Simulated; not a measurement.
**P_B (−1) in a 54-atom cell of BP (F-43m)**

How does the lattice of BP (F-43m) respond to P_B at charge −1, and which states lie at the filling edge? The model is a cell of 54 host atoms with 1 B taken out and 1 P put in.

Method: plane-wave PAW DFT, r2SCAN and HSE06; relaxation and single points of a defect supercell at fixed charge in a uniform background.

Report form: the programs' logs are mostly left out.

In doubt: a hybrid run on one k-point (step 3), which bears on gaps, levels and energies; the hybrid run may have settled on a false gap or state (step 4), so the values of those runs are not to be relied on.

### Step 1. Starting point

The cell holds 54 atoms: 26 B and 28 P. Cell: a = 9.623 Å, b = 9.623 Å, c = 9.623 Å, α = 60.0°, β = 60.0°, γ = 60.0°. It derives from BP (space group F-43m). Nearest the centre at fractional (0.667, 0.333, 0.667): P47 at 0.00 Å, P22 at 1.96 Å, P24 at 1.96 Å, P40 at 1.96 Å, P28 at 1.96 Å, B41 at 3.21 Å, B53 at 3.21 Å, B35 at 3.21 Å. The cell carries charge −1.

As a file:

```xyz
54
Lattice="0.0000 6.8046 6.8046 6.8046 0.0000 6.8046 6.8046 6.8046 0.0000" Properties=species:S:1:pos:R:3 pbc="T T T"
B     0.0000    0.0000    0.0000
P     3.4023    3.4023    3.4023
B     2.2682    2.2682    0.0000
P     5.6705    5.6705    3.4023
B     4.5364    4.5364    0.0000
P     7.9386    7.9386    3.4023
B     2.2682    0.0000    2.2682
P     5.6705    3.4023    5.6705
B     4.5364    2.2682    2.2682
P     7.9386    5.6705    5.6705
B     6.8046    4.5364    2.2682
P    10.2068    7.9386    5.6705
B     4.5364    0.0000    4.5364
P     7.9386    3.4023    7.9386
B     6.8046    2.2682    4.5364
P    10.2068    5.6705    7.9386
B     9.0727    4.5364    4.5364
P    12.4750    7.9386    7.9386
B     0.0000    2.2682    2.2682
P     3.4023    5.6705    5.6705
B     2.2682    4.5364    2.2682
P     5.6705    7.9386    5.6705
B     4.5364    6.8046    2.2682
P     7.9386   10.2068    5.6705
B     2.2682    2.2682    4.5364
P     5.6705    5.6705    7.9386
B     4.5364    4.5364    4.5364
P     7.9386    7.9386    7.9386
B     6.8046    6.8046    4.5364
P    10.2068   10.2068    7.9386
B     4.5364    2.2682    6.8046
P     7.9386    5.6705   10.2068
B     6.8046    4.5364    6.8046
P    10.2068    7.9386   10.2068
B     9.0727    6.8046    6.8046
P    12.4750   10.2068   10.2068
B     0.0000    4.5364    4.5364
P     3.4023    7.9386    7.9386
B     2.2682    6.8046    4.5364
P     5.6705   10.2068    7.9386
B     4.5364    9.0727    4.5364
P     7.9386   12.4750    7.9386
B     2.2682    4.5364    6.8046
P     5.6705    7.9386   10.2068
B     4.5364    6.8046    6.8046
P     7.9386   10.2068   10.2068
P     6.8046    9.0727    6.8046
P    10.2068   12.4750   10.2068
B     4.5364    4.5364    9.0727
P     7.9386    7.9386   12.4750
B     6.8046    6.8046    9.0727
P    10.2068   10.2068   12.4750
B     9.0727    9.0727    9.0727
P    12.4750   12.4750   12.4750
```

Screening for the image-charge correction: ε∞ = 9.31, ε0 = 9.42, computed on the host (DFPT, PBEsol, on the r2SCAN cell), and a cell off the functional's own equilibrium shifts the ionic part.

The cell's shortest repeat is 9.6 Å.

The total moment is held at 1 μB.

### Step 2. Geometry, r2SCAN

Random displacements of about 0.05 Å break the site symmetry at the start, so that the relaxation can reach a distorted minimum if there is one. Forces are taken on a 2×2×2 shifted mesh. The cell holds 1 electron more than the neutral one, with a uniform background that keeps it neutral on the whole. The electron count is odd, so at least one spin is unpaired; this run locks the moment at 1 μB.

qm1_M1.relax/input.yaml

```yaml
crystal:
  lattice:
    - [0.0, 2.26818541, 2.26818541]
    - [2.26818541, 0.0, 2.26818541]
    - [2.26818541, 2.26818541, 0.0]
  atoms:
    - { symbol: B, position: [0.0, 0.0, 0.0] }
    - { symbol: P, position: [0.75, 0.75, 0.75] }
  supercell: [3, 3, 3]
  defects: [{ substitution: { at: 46, symbol: P } }]
total_charge: -1
basis:
  ecutwfc: 500
  xc_grid: 2
hamiltonian:
  xc: r2scan
  pseudopotentials: { kind: paw, paw: { folder: soft_1 } }
kpoints:
  mp_grid: { grid: [2, 2, 2], shift: [0.5, 0.5, 0.5] }
magnetization:
  spin_polarized: true
  initial_magnetization: 1
  spin_locking: { lock_magnetization: hard }
scf:
  occupations: { method: fixed }
  max_iter: 100
output:
  forces: true
  charged_corrections:
    epsilon: 9.31
    static_epsilon: 9.42
    defect_position: [0.666667, 0.333333, 0.666667]
relax:
  f_tol: 0.02
  max_steps: 60
  random_displacement: { amplitude: 0.05, seed: 5101 }
checkpoint:
  write: "../qm1_M1.relax.run"
  compress: false
  write_wavefunctions: true
  write_every: 100000
```

On the command line:

```
$ dft run input.yaml --threads 8 --pin off --max-ram 18841MiB --backend cpu --events-out ev --progress --plain --runs-dir out
```

It took 4.4 min on 8 threads of Arm Neoverse V2, shared host; peak memory 5.4 GiB.

The steps of the relaxation:

```csv
step,energy less that of the first step (eV),largest force component (eV/Å)
1,0.0000,4.4413
2,-3.0858,1.3875
3,-3.5629,0.5790
4,-3.5845,0.6561
5,-3.6276,0.1001
6,-3.6289,0.0348
7,-3.6292,0.0190
8,-3.6292,0.0122
9,-3.6292,0.0070
10,-3.6293,0.0044
```

The atoms that moved most (Å, from the sites as typed, ahead of the random displacement, the mean shift of all atoms taken out):

```csv
atom,dx,dy,dz,length
P24,0.116,0.116,-0.135,0.212
P40,-0.132,0.120,0.115,0.212
P28,0.119,-0.131,0.115,0.212
P22,-0.121,-0.121,-0.124,0.211
P47,0.038,0.038,0.063,0.083
B5,-0.021,0.020,-0.006,0.030
B35,0.020,-0.021,-0.006,0.030
B37,-0.008,0.018,-0.021,0.029
```

The largest force component ends at 0.0044 eV/Å, within the tolerance of 0.02 eV/Å. The energy fell by 3.63 eV, counted from the randomly displaced start.

Neighbours of P47 at the end:

```csv
atom,distance (Å)
P28,2.141
P40,2.141
P24,2.171
P22,2.256
B53,3.162
B11,3.162
B43,3.176
B51,3.217
B9,3.217
B35,3.237
B5,3.238
B25,3.254
B37,3.254
```

### Step 3. Relaxation, HSE06

A change of functional changes the forces, most of all where a carrier localises, so the structure is relaxed again under HSE06.

The sampling is now one point at (¼, ¼, ¼).

qm1_M1.hrelax/input.yaml

```yaml
crystal:
  checkpoint: "../qm1_M1.relax.run"
  host: checkpoint
total_charge: -1
basis:
  ecutwfc: 420
  xc_grid: 2
hamiltonian:
  xc: hse06
  pseudopotentials: { kind: paw, paw: { folder: soft_1 } }
kpoints:
  mp_grid: { grid: [1, 1, 1], shift: [0.25, 0.25, 0.25] }
magnetization:
  spin_polarized: true
  initial_magnetization: 1
  spin_locking: { lock_magnetization: hard }
scf:
  occupations: { method: fixed }
  max_iter: 100
output:
  forces: true
  charged_corrections:
    epsilon: 9.31
    static_epsilon: 9.42
    defect_position: [0.666667, 0.333333, 0.666667]
relax:
  f_tol: 0.03
  max_steps: 40
  escape_saddle: false
checkpoint:
  write: "../qm1_M1.hrelax.run"
  compress: false
  write_wavefunctions: true
  write_every: 100000
```

Wall time 6.6 min (8 threads); peak memory 2.4 GiB; 50 min of CPU time.

Relaxation path:

```csv
step,energy less that of the first step (eV),largest force component (eV/Å)
1,0.0000,1.1707
2,-0.1384,0.6390
3,-0.1918,0.2063
4,-0.1974,0.0628
5,-0.1987,0.0488
6,-0.1999,0.0386
7,-0.2003,0.0135
```

The atoms that moved most (Å):

```csv
atom,dx,dy,dz,length
P22,0.061,0.061,0.072,0.113
P24,0.050,0.050,-0.083,0.109
P47,0.004,0.004,0.044,0.044
P40,-0.036,-0.001,0.001,0.036
P28,-0.001,-0.035,0.000,0.035
B41,0.017,0.008,0.017,0.025
B29,0.008,0.017,0.016,0.025
P44,0.001,0.001,-0.020,0.020
```

The largest force component ends at 0.0135 eV/Å, within the tolerance of 0.03 eV/Å. The energy fell by 0.20 eV.

Neighbours of P47 at the end:

```csv
atom,distance (Å)
P28,2.138
P40,2.140
P22,2.173
P24,2.301
B53,3.128
B11,3.128
B43,3.172
B51,3.185
B9,3.186
B35,3.244
B5,3.245
```

### Step 4. Single point on the relaxed structure

The relaxed structure is kept and the sampling changed to a 2×2×2 shifted mesh. This run also reports how far each state near the gap is spread, and the spin density at the nuclei.

The sampling is now a 2×2×2 shifted mesh.

qm1_M1.hyb/input.yaml

```yaml
crystal:
  checkpoint: "../qm1_M1.hrelax.run"
  host: checkpoint
total_charge: -1
basis:
  ecutwfc: 420
  xc_grid: 2
hamiltonian:
  xc: hse06
  pseudopotentials: { kind: paw, paw: { folder: soft_1 } }
kpoints:
  mp_grid: { grid: [2, 2, 2], shift: [0.5, 0.5, 0.5] }
magnetization:
  spin_polarized: true
  initial_magnetization: 1
  spin_locking: { lock_magnetization: hard }
scf:
  occupations: { method: fixed }
  max_iter: 100
output:
  forces: true
  charged_corrections:
    epsilon: 9.31
    static_epsilon: 9.42
    defect_position: [0.666667, 0.333333, 0.666667]
  eigenvalues: true
  eigenstates: { localisation: true }
  populations: true
  efg: {}
  write_density: true
  write_potential: true
  volumetric_format: npy
checkpoint:
  read: "../qm1_M1.hrelax.run"
  write: "../qm1_M1.hyb.run"
  compress: false
  write_wavefunctions: false
  write_every: 100000
```

It took 6.8 min on 8 threads; peak memory 8.8 GiB.

Under HSE06 at a 2×2×2 shifted mesh the largest force component on this structure is 0.96 eV/Å, so it isn't at rest in these settings.

States next to the filling edge at the first k-point, on the run's own zero (eigenstates.tsv). The participation number counts the atoms that a state is spread over, of 54; bands count from 0.

```csv
spin,band,energy (eV),occupation,participation,largest share on,share
down,103,7.693,1.00,52.7,B21,0.02
down,104,7.724,1.00,52.5,P47,0.03
down,105,7.986,1.00,52.9,B21,0.02
down,106,8.643,1.00,52.4,B15,0.02
down,107,8.675,1.00,53.2,P47,0.02
down,108,10.491,1.00,19.7,P24,0.13
down,109,11.055,0.00,32.5,P47,0.10
down,110,11.231,0.00,47.3,P47,0.06
down,111,11.402,0.00,42.9,P47,0.07
down,112,11.527,0.00,46.1,P47,0.04
down,113,11.563,0.00,44.6,P47,0.05
up,104,7.700,1.00,52.7,P47,0.03
up,105,7.967,1.00,52.7,B21,0.02
up,106,8.632,1.00,52.3,B15,0.02
up,107,8.655,1.00,53.1,P47,0.02
up,108,10.306,1.00,16.8,P24,0.16
up,109,10.788,1.00,24.1,P47,0.13
up,110,11.186,0.00,45.0,P47,0.06
up,111,11.244,0.00,33.7,P47,0.09
up,112,11.463,0.00,47.1,P24,0.04
up,113,11.524,0.00,44.6,P47,0.04
up,114,11.724,0.00,45.6,P14,0.04
```

Löwdin populations of the atoms near the centre, and their excess over far atoms of the same element, which can also hold differences between inequivalent host sites (the log counts sites from 0):

```csv
atom,distance from the centre (Å),electrons,excess
P47,0.12,4.879,0.573
P22,2.06,4.401,0.094
P28,2.19,4.342,0.035
P40,2.20,4.343,0.036
P24,2.28,4.412,0.105
B29,3.20,3.658,0.002
B41,3.20,3.658,0.002
B45,3.21,3.665,0.009
```

The largest moments in the atoms' spheres: P47 0.08, P24 0.03, P22 0.03, P40 0.01, P28 0.01, B51 0.01 μB.

Contact couplings A = (2/3) μ0 ge μB gN μN ρs / (2S h), for each element's most abundant magnetic isotope:

```csv
atom,isotope,distance from the centre (Å),contact spin density (e/Å³),A (MHz)
P47,31P,0.12,1.84,494.9
P24,31P,2.28,0.860,230.8
P22,31P,2.06,0.788,211.6
P40,31P,2.20,0.414,111.0
P28,31P,2.19,0.406,109.0
P16,31P,4.94,0.396,106.3
P20,31P,4.94,0.273,73.2
P46,31P,3.74,0.251,67.3
P4,31P,4.94,0.229,61.5
P34,31P,4.94,0.229,61.4
```

Spin density in the ac plane at fractional y = 0.333, through the centre, with atoms of B and P within 0.45 Å of it.

Values in units of 1e-2 e/Å³, 13 rows by 16 columns, each cell a mean:
```
 0.1  0.0  0.1  0.3  0.1 -0.1 -0.1  0.2  0.7  0.6  0.3  0.1  0.0  0.2  0.1  0.0
 0.0  0.1  0.0  0.4  0.6  0.1  0.0  0.3  1.0  1.3  1.0  0.6  0.2  0.1  0.2  0.0
 0.0  0.1  0.1  0.0  0.1  0.1  0.0  0.1  0.3  0.2  0.3  0.9  0.7  0.3  0.0  0.0
 0.1  0.0  0.1  0.2  0.1  0.0  0.1  0.2  0.7  2.6  1.4  1.9  1.6  0.8  0.2  0.0
 0.2  0.3  0.2  0.4  0.4  0.1 -0.1  0.5  0.7  0.6  1.3  1.5  0.9  0.6  0.4 -0.1
 0.1  0.3  0.4  0.5  0.2  0.1  0.1  0.0  1.0  1.2  1.0  3.5  2.4  0.3  0.2  0.1
 0.2  0.2  0.1  0.2  0.1  0.1  0.2  0.3  0.2  0.8  1.1  0.9  1.2  0.7  0.2  0.1
 0.3  0.2  0.1  0.0  0.0  0.1  0.1  0.2  0.3  0.1  0.2  0.3  0.2  0.2  0.0  0.0
 0.4  0.4  0.1  0.1  0.1  0.1  0.1  0.1  0.1  0.2  0.3  0.1  0.0  0.1  0.0  0.0
 0.1  0.3  0.1  0.1  0.0  0.1  0.1  0.2  0.2  0.2  0.4  0.2  0.0  0.2  0.3  0.1
 0.0  0.0  0.1  0.3  0.1  0.0  0.1  0.2  0.3  0.5  0.4  0.2  0.1  0.0  0.2  0.1
 0.0  0.0  0.1  0.3  0.3  0.0  0.2  0.3  0.2  0.2  0.3  0.1  0.1  0.1  0.0  0.0
 0.0  0.0  0.0  0.1  0.1 -0.1 -0.2  0.2  0.2 -0.1  0.1  0.1  0.1  0.1  0.1  0.1
```
Columns run along a (9.6 Å), rows up along c (9.6 Å). Atoms in or near the plane, at fractional coordinates: B at (0.00, 0.00), B at (0.00, 0.33), B at (0.00, 0.67), B at (0.33, 0.00), B at (0.33, 0.33), B at (0.33, 0.67), B at (0.67, 0.00), B at (0.67, 0.33), P at (0.67, 0.66).

Electrostatic potential energy in the ac plane at fractional y = 0.333, through the centre, with atoms of B and P within 0.45 Å of it. With pseudopotentials it is smooth inside the atoms' cores, unlike the true potential.

Ten even steps from '0' (-33 eV) to '9' (12 eV), each cell a mean:
```
016877772016766773015877872
547863477657864578657863477
889873247899986578999863247
999986447999998889999986447
999999878999999888999998778
899999877899999754689999877
379999841379999710037999841
027999840027999720003899840
015877773016877761001688873
547863467557764576312676677
888873247888863257877886447
899986447999986457999998546
899999778999998778999999877
899999877899999877899999877
379999842379999842379999852
027999840028999840027999840
015877773016877772015877773
546863477547863477547863467
888873247889873147888873247
999986447999986447999986447
999999878999999878999999878
899999877899999877899999877
379999831379999841379999841
027999830027888840027999840
```
Columns run along a (9.6 Å; values clipped at the 3rd and 97th percentile), rows up along c (9.6 Å). Atoms in or near the plane, at fractional coordinates: B at (0.00, 0.00), B at (0.00, 0.33), B at (0.00, 0.67), B at (0.33, 0.00), B at (0.33, 0.33), B at (0.33, 0.67), B at (0.67, 0.00), B at (0.67, 0.33), P at (0.67, 0.66).

Valence density in the ac plane at fractional y = 0.333, through the centre, with atoms of B and P within 0.45 Å of it. It is the smooth field of the valence electrons, not physical close to the nuclei.

Values in e/Å³, 13 rows by 16 columns, each cell a mean:
```
0.60 0.68 0.60 0.56 0.69 0.63 0.67 0.63 0.55 0.62 0.64 0.63 0.67 0.57 0.59 0.70
0.33 0.29 0.46 0.58 0.59 0.39 0.25 0.31 0.44 0.49 0.35 0.25 0.33 0.52 0.59 0.55
0.27 0.10 0.14 0.41 0.67 0.39 0.13 0.09 0.23 0.51 0.48 0.21 0.10 0.21 0.54 0.62
0.53 0.24 0.14 0.28 0.63 0.61 0.32 0.15 0.21 0.56 0.58 0.53 0.27 0.15 0.36 0.69
0.59 0.68 0.50 0.48 0.67 0.60 0.68 0.52 0.43 0.62 0.56 0.42 0.70 0.40 0.44 0.66
0.47 0.45 0.58 0.59 0.62 0.49 0.42 0.55 0.60 0.60 0.58 0.51 0.56 0.55 0.55 0.60
0.30 0.14 0.21 0.49 0.64 0.36 0.14 0.17 0.41 0.64 0.45 0.20 0.15 0.26 0.51 0.59
0.48 0.17 0.11 0.29 0.65 0.57 0.22 0.10 0.21 0.55 0.65 0.31 0.12 0.13 0.38 0.71
0.57 0.54 0.34 0.38 0.63 0.56 0.60 0.39 0.34 0.56 0.61 0.60 0.45 0.32 0.45 0.65
0.56 0.61 0.64 0.59 0.67 0.59 0.57 0.64 0.60 0.64 0.65 0.56 0.62 0.63 0.60 0.67
0.27 0.19 0.33 0.57 0.61 0.36 0.19 0.25 0.48 0.62 0.46 0.22 0.21 0.40 0.59 0.54
0.33 0.10 0.11 0.36 0.70 0.48 0.17 0.11 0.24 0.59 0.61 0.24 0.09 0.15 0.46 0.67
0.55 0.36 0.22 0.33 0.63 0.58 0.51 0.31 0.32 0.55 0.62 0.54 0.30 0.22 0.40 0.64
```
Columns run along a (9.6 Å), rows up along c (9.6 Å). Atoms in or near the plane, at fractional coordinates: B at (0.00, 0.00), B at (0.00, 0.33), B at (0.00, 0.67), B at (0.33, 0.00), B at (0.33, 0.33), B at (0.33, 0.67), B at (0.67, 0.00), B at (0.67, 0.33), P at (0.67, 0.66).

From the caveats of place-levels on the HSE06 run of this state at a 2×2×2 shifted mesh, each cut to its opening words:

- charge −1 (1 μB): how wide its charge is, is not read beside other atoms or cores, and a band state would take no correction
- charge −1 (1 μB): a band-filling correction moves a carrier to the host's band edge, which changes its energy by -0.540 eV
- charge −1 (1 μB): the host's ions (past the first shell or, of a walk that freed a part, those that it held) aren't shown at rest: they stand up to 0.043 Å off their sites, 7.34 [...]
- charge −1 (1 μB): filled levels lie above empty ones at the fixed electron count
- charge −1 (1 μB): flagged: frontier gap under zero transfer term shift
- charge −1 (1 μB): flagged: stability check not made

### Step 5. Outcome

```json
{"charge": "−1", "total moment": "1.00 μB, locked in the input", "energy gained in the first finished relaxation of this state as set up": "3.63 eV, from the randomly displaced start", "largest displacement from the ideal sites (HSE06)": "0.32 Å, counted against the far atoms", "neighbours of P47 (HSE06)": "P 2.14, P 2.14, P 2.17, P 2.30, B 3.13, B 3.13, B 3.17, B 3.19, B 3.19 Å", "move of P47 off its site": "0.13 Å", "states at the filling edge": "highest filled above lowest empty", "largest moment in an atom's sphere": "0.08 μB on P47, 0.1 Å from the centre"}
```

At charge −1 the cell relaxes by 3.63 eV from its start (a figure that depends in part on that start) in its first finished relaxation; after the last one (HSE06) atoms stand up to 0.32 Å from the ideal sites. place-levels (HSE06) holds charge −1 at 1 μB, and puts (0/−1) at 2.00 eV (with band filling) (no change of the lowest state) and (−1/−2) at 1.94 eV (with band filling) (no change of the lowest state) above the valence top, with a gap of 1.87 eV. The energy fell by 3.629 eV from the randomly displaced start; against the sites as typed, P24 ends farthest off, by 0.21 Å, once the mean shift is taken out. Under HSE06, from the first step to the last the energy fell by 0.200 eV, and the largest move was 0.11 Å (P22). Under HSE06 at a 2×2×2 shifted mesh, the highest filled level lies above the lowest empty one, over k-points or spin channels, which fixed occupations don't describe. Under HSE06 at a 2×2×2 shifted mesh, the place-levels run that reads this state adds a band-filling term of -0.54 eV, which it does where it finds carriers beyond a band edge of the host. Under HSE06 the spin or a carrier reads as spread out; as far as it is, those hyperfine couplings shrink as the cell grows and aren't those of a centre alone. Limits: force components of up to 0.96 eV/Å remain in a run at the final settings.

[Logs are printed without paths, hosts, clocks, repeated set-up lines and the standing remarks that a program may print on its own settings, such as how far it seeks lower states.]

[Hosts, paths, dates, database ids (printed as entryN), source tags and the programs' standing remarks are cut or masked in the printed files.]

[A defect's name tells the site on which it was built; relaxed atoms can leave that site.]

[For some hosts the program warned that the k-mesh of the response run may be too coarse for force constants and the static dielectric constant; such warnings are not shown here.]
